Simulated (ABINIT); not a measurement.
# TaAgO3 (R3c): changed settings of a GW run in ABINIT, part 3 of 3

A base run on TaAgO3 (R3c), then changed inputs.

ABINIT 10.8.3; LDA and many-body steps on it, plane waves. Known limits of the many-body steps: not at the basis limit; d shell near the gap, gap tends to lie low; no spin-orbit coupling; coarse k mesh.

So far. Step 3 (Base): The gap on the mesh goes from 2.02 eV to 3.60 eV, a correction of +1.57 eV. Step 5 (No symmetry in the self-energy): Against G0W0 in ABINIT (2×2×2 mesh, 117 bands, screening to 87.1 eV, Godby-Needs plasmon pole), the gap moves by +0.000 eV.

## (10) More bands than the file holds

Level of this step: G0W0 on LDA, plane waves, norm-conserving pseudopotentials (ABINIT).

run.abi reads:

```
acell 3*1.0 Angstrom
rprim 
  2.764050000011 1.595825011582 4.571966666692
  -2.764050000011 1.595825011582 4.571966666692
  -0.000000000000 -3.191650023098 4.571966666716
ntypat 3
znucl 73 47 8
natom 10
typat 1 1 2 2 3 3 3 3 3 3
xred 
  -0.000000000000 -0.000000000000 0.000000000000
  0.500000000000 0.500000000000 0.500000000000
  0.249200000000 0.249200000000 0.249200000000
  0.749200000000 0.749200000000 0.749200000000
  0.810800000000 0.700900000000 0.241300000000
  0.241300000000 0.810800000000 0.700900000000
  0.700900000000 0.241300000000 0.810800000000
  0.741300000000 0.200900000000 0.310800000000
  0.200900000000 0.310800000000 0.741300000000
  0.310800000000 0.741300000000 0.200900000000
pp_dirpath "pseudos"
pseudos "Ta.upf, Ag.upf, O.upf"
ecut 39
ngkpt 2 2 2
nshiftk 1
shiftk 0 0 0
kptopt 1
chksymbreak 0
istwfk *1
occopt 1
irdwfk 1
optdriver 4
nband 351
gwcalctyp 0
ecutsigx 39
symsigma 1
nkptgw 3
kptgw 
  0.5000000000 0.0000000000 0.0000000000
  0.5000000000 0.5000000000 0.0000000000
  0.0000000000 0.0000000000 0.0000000000
bdgw 
  49 52
  49 52
  49 53
ecuteps 3.2
irdscr 1
ppmodel 1
indata_prefix "in"
outdata_prefix "out"
tmpdata_prefix "tmp"
```

On the command line:

```bash
OMP_NUM_THREADS=1 mpirun -n 4 abinit run.abi > log
```

What it wrote:

```text
.Version 10.8.3 of ABINIT. v10.8.2 released Aug 2026.

 Symmetries : space group R3 c (#161); Bravais hR (rhombohedral)
================================================================================
 Values of the parameters that define the memory need of the present run
     intxc =       0    ionmov =       0      iscf =       7    lmnmax =       8
     lnmax =       8     mgfft =      60  mpssoang =       4    mqgrid =    3001
     natom =      10  nloc_mem =       1    nspden =       1   nspinor =       1
    nsppol =       1      nsym =       6    n1xccc =    2501    ntypat =       3
    occopt =       1   xclevel =       1
-    mband =         351        mffmem =           1         mkmem =           1
       mpw =        9516          nfft =      216000          nkpt =           4
================================================================================
  Rough estimation (10% accuracy) of disk space for files :
================================================================================

--------------------------------------------------------------------------------
------------- Echo of variables that govern the present computation ------------
--------------------------------------------------------------------------------
 -outvars: echo values of preprocessed input variables --------
            acell      1.8897261259E+00  1.8897261259E+00  1.8897261259E+00 Bohr

             bdgw          49      52      49      52      49      53
      chksymbreak           0
             ecut      3.90000000E+01 Hartree
          ecuteps      3.20000000E+00 Hartree
         ecutsigx      3.90000000E+01 Hartree
          ecutwfn      3.90000000E+01 Hartree
-          fftalg         312
           irdscr           1
           irdwfk           1

[...]
R(1)=  5.2232975  3.0156722  8.6397649  G(1)=  0.0957250  0.0552668  0.0385813
 R(2)= -5.2232975  3.0156722  8.6397649  G(2)= -0.0957250  0.0552668  0.0385813
 R(3)=  0.0000000 -6.0313444  8.6397649  G(3)=  0.0000000 -0.1105337  0.0385813
 Unit cell volume ucvol=  8.1654866E+02 bohr^3
 Angles (23,13,12)=  5.94348581E+01  5.94348581E+01  5.94348581E+01 degrees

--- Pseudopotential description ------------------------------------------------
- Ta Generated using ONCVPSP code by D. R. Hamann
- 73.00000  13.00000  180309                  znucl, zion, pspdat
12 -1012 3 -1 1432                            pspcod,pspxc,lmax,lloc,mmax
     nproj     2     2     2     2
  pspatm : epsatm=   21.65286212
         --- l  ekb(1:nproj) -->
[...]
pspatm: atomic psp has been read  and splines computed

- Ag Generated using ONCVPSP code by D. R. Hamann
- 47.00000  19.00000  180309                  znucl, zion, pspdat
12 -1012 2 -1 1484                            pspcod,pspxc,lmax,lloc,mmax
     nproj     2     2     2     0
  pspatm : epsatm=   27.75151743
         --- l  ekb(1:nproj) -->
[...]
pspatm: atomic psp has been read  and splines computed

- O Generated using ONCVPSP code by D. R. Hamann
-  8.00000   6.00000  201201                  znucl, zion, pspdat
12 -1012 2 -1 926                             pspcod,pspxc,lmax,lloc,mmax
     nproj     2     2     1     0
  pspatm : epsatm=    6.27558587
         --- l  ekb(1:nproj) -->
             0    6.026028    0.816167
             1   -4.798959   -1.172522
             2   -1.033686
 pspatm: atomic psp has been read  and splines computed

   1.36462274E+04                                ecore*ucvol(ha*bohr**3)
--------------------------------------------------------------------------------

--- !ERROR
message: |
    Number of bands stored WFK file is less than required.
    WFK mband: 127, self-energy nband: 351

--- !ERROR
message: |
    Number of bands stored WFK file is less than required.
    WFK mband: 127, self-energy nband: 351

--- from the log ---
Number of bands stored WFK file is less than required.
    WFK mband: 127, self-energy nband: 351
```

Wall time 2.9 s (4 MPI ranks of Intel Xeon 6975P-C (Granite Rapids), shared host); peak memory 0.07 GiB.

The run stopped with an error after 2.9 s.

The program's words: Number of bands stored WFK file is less than required. WFK mband: 127, self-energy nband: 351

The fault put into this input: more bands than the file holds.

## (11) Side by side

Times are wall times on 4 MPI ranks of Intel Xeon 6975P-C (Granite Rapids), shared host, good to a factor of about two. A run's time includes the screening step that it read.

```tsv
run	mesh	bands	screening cutoff (eV)	DFT gap (eV)	gap on the mesh (eV)	direct (eV)	ε∞ used	time
base	2×2×2	117	87.1	2.024	3.597	3.597	8.56	1.9 min
fewer bands in the self-energy	2×2×2	56	87.1	2.024	4.198	4.285	8.56	1.8 min
no symmetry in the self-energy	2×2×2	117	87.1	2.024	3.597	3.597	8.56	1.9 min
smaller part of the screening matrix	2×2×2	117	21.8	2.024	4.622	4.622	8.56	1.7 min
scissors in G	2×2×2	117	87.1	2.024	3.652	3.652	8.56	1.8 min
exchange cutoff	2×2×2	117	87.1	2.024	1.967	2.014	8.56	1.8 min
```

## (12) Results

* base: 3.597 eV
* fewer bands in the self-energy: 4.198 eV
* no symmetry in the self-energy: 3.597 eV
* smaller part of the screening matrix: 4.622 eV
* scissors in G: 3.652 eV
* exchange cutoff: 1.967 eV
* known limits: not at the basis limit; d shell near the gap, gap tends to lie low; no spin-orbit coupling; coarse k mesh

What this shows: Fewer bands in the self-energy: +0.601 eV against base (keys changed: nband). No symmetry in the self-energy: no change against base (keys changed: symsigma). Smaller part of the screening matrix: +1.025 eV against base (keys changed: ecuteps). Scissors in G: +0.055 eV against base (keys changed: mbpt_sciss). Exchange cutoff: −1.630 eV against base (keys changed: ecutsigx). Bands and cutoff are finite, so the gap is not at the basis limit. The miss can reach some tenths of an eV and take either sign; the mesh is an error of its own. In the G0W0 runs levels were corrected at 3 k points alone, so a gap called «on the mesh» is the least over those, and an edge elsewhere would be missed. The 2×2×2 mesh is coarse for this cell, which bears on the long-range parts of exchange and screening. A d shell, filled or nearly so, lies near the gap. One-shot GW converges very slowly in bands there, not always from below, and on a semilocal start the gap tends to come out low; starts rich in exact exchange can overshoot instead. The many-body steps are scalar-relativistic: spin-orbit coupling is not in them.

[Paths, hosts, dates, memory and timing lines, banners, echoed tables and standing remarks are left out of the program output.]

[Logs are printed without paths, hosts, clocks, repeated set-up lines and the standing remarks that a program may print on its own settings, such as how far it seeks lower states.]

[Runs of the session that timed out or met a known fault of the program may be left out.]

[Hosts, paths, dates, database ids (printed as entryN), source tags and the programs' standing remarks are cut or masked in the printed files.]

[G0W0 gaps are taken among the corrected bands and points alone; a level outside them can change the order at an edge.]

[Where the unnamed code stands beside ABINIT at settings called matched, ABINIT's density can come from a denser mesh and the files from another edition; pairs whose starting gaps differed by over 0.03 eV were left out, so agreement reads better than it is.]
